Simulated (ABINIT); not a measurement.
Planning a run of ABINIT 10.8.3 on AgBr (Bromargyrite). The input:

```
acell 3*1.0 Angstrom
rprim 
  0.000000000000 2.887250000000 2.887250000000
  2.887250000000 0.000000000000 2.887250000000
  2.887250000000 2.887250000000 0.000000000000
ntypat 2
znucl 47 35
natom 2
typat 1 2
xred 
  0.000000000000 0.000000000000 0.000000000000
  0.500000000000 0.500000000000 0.500000000000
pp_dirpath "pseudos"
pseudos "Ag.upf, Br.upf"
ecut 37
ngkpt 8 8 8
nshiftk 1
shiftk 0.5 0.5 0.5
chksymbreak 0
ndtset 3
nband 13
occopt 1
istwfk *1
nstep 60
tolwfr1 1e-18
iscf2 -3
rfelfd2 2
kptopt2 2
getwfk2 1
tolwfr2 1e-18
rfelfd3 3
kptopt3 2
getwfk3 1
getddk3 2
tolvrs3 1e-08
rfdir 1 1 1
nqpt2 1
nqpt3 1
qpt 0 0 0
prtwf3 0
prtden 0
optforces1 0
optstress1 0
kptopt1 1
indata_prefix "in"
outdata_prefix "out"
tmpdata_prefix "tmp"
```

```sh
OMP_NUM_THREADS=1 mpirun -n 8 abinit run.abi > log
```

Estimate wall time and host memory on 8 MPI ranks of Arm Neoverse V2, shared host.

It took 4.9 min; on shared hardware allow 2.4 min to 9.8 min. Peak host memory was 1.3 GiB.

[Paths, hosts, dates, memory and timing lines, banners, echoed tables and standing remarks are left out of the program output.]

[Logs are printed without paths, hosts, clocks, repeated set-up lines and the standing remarks that a program may print on its own settings, such as how far it seeks lower states.]

[Runs of the session that timed out or met a known fault of the program may be left out.]

[Hosts, paths, dates, database ids (printed as entryN), source tags and the programs' standing remarks are cut or masked in the printed files.]

[G0W0 gaps are taken among the corrected bands and points alone; a level outside them can change the order at an edge.]

[Where the unnamed code stands beside ABINIT at settings called matched, ABINIT's density can come from a denser mesh and the files from another edition; pairs whose starting gaps differed by over 0.03 eV were left out, so agreement reads better than it is.]
